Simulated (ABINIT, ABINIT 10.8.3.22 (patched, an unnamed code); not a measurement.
**Li2O (Fm-3m): G0W0 on several meshes in ABINIT**

How does the mesh move the gap of Li2O (Fm-3m)?

Main program and level: ABINIT 10.8.3.22 (patched build); LDA and many-body steps on it, plane waves.

This is a report of a sequence of runs, with most program output left out.

**1. The structure**

It takes space group Fm-3m (No. 225, cubic). Conventional cell: a = 4.610 Å, b = 4.610 Å, c = 4.610 Å, α = 90.00°, β = 90.00°, γ = 90.00°. Nearest to Li lie 4 O at 2.00 Å. O has 8 Li at 2.00 Å nearest. Farther neighbours and most contacts between anions are not listed.

The cell and positions come from the Crystallography Open Database and are kept as given unless a step says otherwise.

**2. Empty states on the mesh, 4×4×4 mesh, 85 bands**

This step: ABINIT 10.8.3.22 (patched build); DFT, LDA, plane waves, norm-conserving pseudopotentials.

The sums over transitions need many empty states on a uniform mesh; this step solves for them.

Input file run.abi:

```
acell 3*1.0 Angstrom
rprim 
  -0.000000000000 2.305000000000 2.305000000000
  2.305000000000 0.000000000000 2.305000000000
  2.305000000000 2.305000000000 -0.000000000000
ntypat 2
znucl 3 8
natom 3
typat 1 1 2
xred 
  0.250000000000 0.250000000000 0.250000000000
  0.750000000000 0.750000000000 0.750000000000
  0.000000000000 0.000000000000 0.000000000000
pp_dirpath "pseudos"
pseudos "Li.upf, O.upf"
ecut 36
ngkpt 4 4 4
nshiftk 1
shiftk 0 0 0
kptopt 1
chksymbreak 0
iscf -2
irdden 1
istwfk *1
nband 85
nbdbuf 6
tolwfr 1e-09
nstep 60
prtvol 0
indata_prefix "in"
outdata_prefix "out"
tmpdata_prefix "tmp"
```

Command:

```console
> abinit run.abi > log
```

Wall time 25 s (1 MPI rank of Arm Neoverse V1, shared host); peak memory 0.07 GiB.

This step gave:

- gap: 4.840 eV
- k of the valence top: 0, 0, 0
- k of the conduction bottom: 0.5, 0.5, 0
- least direct gap: 5.306 eV
- k points computed: 8
- lowest point of the top converged band, above the valence top: 109.9971 eV

On this mesh the gap is 4.840 eV.

The density comes from a self-consistent run that is not shown.

**3. Screening, 4×4×4 mesh, 35 bands, screening to 141.5 eV**

The RPA dielectric matrix is built and inverted for each q.

This step: RPA screening on LDA, plane waves, norm-conserving pseudopotentials.

run.abi, as its differences from that of step 2:

```diff
@@ -21,10 +21,11 @@
 chksymbreak 0
-iscf -2
-irdden 1
 istwfk *1
-nband 85
-nbdbuf 6
-tolwfr 1e-09
-nstep 60
-prtvol 0
+occopt 1
+irdwfk 1
+optdriver 3
+nband 35
+ecuteps 5.2
+inclvkb 2
+awtr 1
+symchi 1
 indata_prefix "in"
```

Command:

```console
> abinit run.abi > log
```

Wall time 8 s (1 MPI rank); peak memory 0.13 GiB.

Numbers from this step:

```
ε∞ with local fields, on this mesh, along the program's q direction : 2.833
the same without local fields                                       : 3.083
plasma frequency                                                    : 25.99 eV
plane waves in the screening matrix                                 : 89
```

Local fields lower ε∞ by 8 %. On a Γ-centred mesh this coarse the value itself is usually too large, while a short band sum pulls it down.

**4. 4×4×4**

The self-energy is evaluated for the states that the input lists, and the levels follow from it, in one-shot runs by the linearised quasiparticle equation.

This step: G0W0 on LDA, plane waves, norm-conserving pseudopotentials.

run.abi, as its differences from that of step 3:

```diff
@@ -24,8 +24,17 @@
 irdwfk 1
-optdriver 3
+optdriver 4
 nband 35
+gwcalctyp 0
+ecutsigx 36
+symsigma 1
+nkptgw 2
+kptgw 
+  0.0000000000 0.0000000000 0.0000000000
+  0.5000000000 0.5000000000 0.0000000000
+bdgw 
+  4 10
+  5 9
 ecuteps 5.2
-inclvkb 2
-awtr 1
-symchi 1
+irdscr 1
+ppmodel 1
 indata_prefix "in"
```

Command:

```console
> abinit run.abi > log
```

Wall time 4.2 s (1 MPI rank); peak memory 0.14 GiB.

Numbers from this step:

```yaml
g0w0_gap_on_the_points_computed: 7.258 eV
starting_gap_on_the_mesh: 4.840 eV
k_of_the_valence_top: 0, 0, 0
k_of_the_conduction_bottom: 0.5, 0.5, 0
z_at_the_valence_top: 0.79
z_at_the_conduction_bottom: 0.859
least_direct_g0w0_gap_on_the_computed_points: 7.714 eV
```

The gap on the mesh goes from 4.84 eV to 7.26 eV, a correction of +2.42 eV.

**5. Empty states on the mesh, 6×6×6 mesh, 39 bands**

This step: DFT, LDA, plane waves, norm-conserving pseudopotentials.

run.abi, as its differences from that of step 4:

```diff
@@ -16,3 +16,3 @@
 ecut 36
-ngkpt 4 4 4
+ngkpt 6 6 6
 nshiftk 1
@@ -21,20 +21,10 @@
 chksymbreak 0
+iscf -2
+irdden 1
 istwfk *1
-occopt 1
-irdwfk 1
-optdriver 4
-nband 35
-gwcalctyp 0
-ecutsigx 36
-symsigma 1
-nkptgw 2
-kptgw 
-  0.0000000000 0.0000000000 0.0000000000
-  0.5000000000 0.5000000000 0.0000000000
-bdgw 
-  4 10
-  5 9
-ecuteps 5.2
-irdscr 1
-ppmodel 1
+nband 39
+nbdbuf 4
+tolwfr 1e-09
+nstep 60
+prtvol 0
 indata_prefix "in"
```

Command:

```console
> abinit run.abi > log
```

The job ended after 16 s (1 MPI rank; peak memory 0.07 GiB).

This step gave:

| Property | Result |
| --- | --- |
| gap | 4.840 eV |
| k of the valence top | 0, 0, 0 |
| k of the conduction bottom | 0.5, 0.5, 0 |
| least direct gap | 5.306 eV |
| k points computed | 16 |
| lowest point of the top converged band, above the valence top | 56.5548 eV |

On this mesh the gap is 4.840 eV.

**6. Screening, 6×6×6 mesh, 35 bands, screening to 141.5 eV**

This step: RPA screening on LDA, plane waves, norm-conserving pseudopotentials.

run.abi, as its differences from that of step 5:

```diff
@@ -21,10 +21,11 @@
 chksymbreak 0
-iscf -2
-irdden 1
 istwfk *1
-nband 39
-nbdbuf 4
-tolwfr 1e-09
-nstep 60
-prtvol 0
+occopt 1
+irdwfk 1
+optdriver 3
+nband 35
+ecuteps 5.2
+inclvkb 2
+awtr 1
+symchi 1
 indata_prefix "in"
```

Command:

```console
> abinit run.abi > log
```

The job ended after 46 s (1 MPI rank; peak memory 0.21 GiB).

This step gave:

- ε∞ with local fields, on this mesh, along the program's q direction: 2.786
- the same without local fields: 3.034
- plasma frequency: 25.99 eV
- plane waves in the screening matrix: 89

**7. 6×6×6**

This step: G0W0 on LDA, plane waves, norm-conserving pseudopotentials.

run.abi, as its differences from that of step 6:

```diff
@@ -24,8 +24,17 @@
 irdwfk 1
-optdriver 3
+optdriver 4
 nband 35
+gwcalctyp 0
+ecutsigx 36
+symsigma 1
+nkptgw 2
+kptgw 
+  0.0000000000 0.0000000000 0.0000000000
+  0.5000000000 0.5000000000 0.0000000000
+bdgw 
+  4 10
+  5 9
 ecuteps 5.2
-inclvkb 2
-awtr 1
-symchi 1
+irdscr 1
+ppmodel 1
 indata_prefix "in"
```

Command:

```console
> abinit run.abi > log
```

Wall time 7.4 s (1 MPI rank); peak memory 0.22 GiB.

This step gave:

| Quantity | Value |
| --- | --- |
| G0W0 gap on the points computed | 7.273 eV |
| starting gap on the mesh | 4.840 eV |
| k of the valence top | 0, 0, 0 |
| k of the conduction bottom | 0.5, 0.5, 0 |
| Z at the valence top | 0.789 |
| Z at the conduction bottom | 0.859 |
| least direct G0W0 gap on the computed points | 7.725 eV |

Against G0W0 in ABINIT (4×4×4 mesh, 35 bands, screening to 141.5 eV, Godby-Needs plasmon pole), the gap moves by +0.015 eV.

**8. Side by side**

Times are wall times on 1 MPI rank of Arm Neoverse V1, shared host, good to a factor of about two. A run's time includes the screening step that it read.

```
  run   mesh  bands  screening cutoff (eV)  DFT gap (eV)  gap on the mesh (eV)  direct (eV)  ε∞ used  time
4×4×4  4×4×4     35                  141.5         4.840                 7.258        7.714     2.83  12 s
6×6×6  6×6×6     35                  141.5         4.840                 7.273        7.725     2.79  54 s
```

**9. What came out**

```
4×4×4        : 7.258 eV
6×6×6        : 7.273 eV
known limits : not at the basis limit; coarse k mesh
```

**Reading.** 6×6×6: +0.015 eV against 4×4×4. Bands and cutoff are finite, so the gap is not at the basis limit. The miss can reach some tenths of an eV and take either sign; the mesh is an error of its own. In the G0W0 runs levels were corrected at 2 k points alone, so a gap called «on the mesh» is the least over those, and an edge elsewhere would be missed. The 4×4×4 mesh is coarse for this cell, which bears on the long-range parts of exchange and screening.

[Paths, hosts, dates, memory and timing lines, banners, echoed tables and standing remarks are left out of the program output.]

[Logs are printed without paths, hosts, clocks, repeated set-up lines and the standing remarks that a program may print on its own settings, such as how far it seeks lower states.]

[Runs of the session that timed out or met a known fault of the program may be left out.]

[Hosts, paths, dates, database ids (printed as entryN), source tags and the programs' standing remarks are cut or masked in the printed files.]

[G0W0 gaps are taken among the corrected bands and points alone; a level outside them can change the order at an edge.]

[Where the unnamed code stands beside ABINIT at settings called matched, ABINIT's density can come from a denser mesh and the files from another edition; pairs whose starting gaps differed by over 0.03 eV were left out, so agreement reads better than it is.]
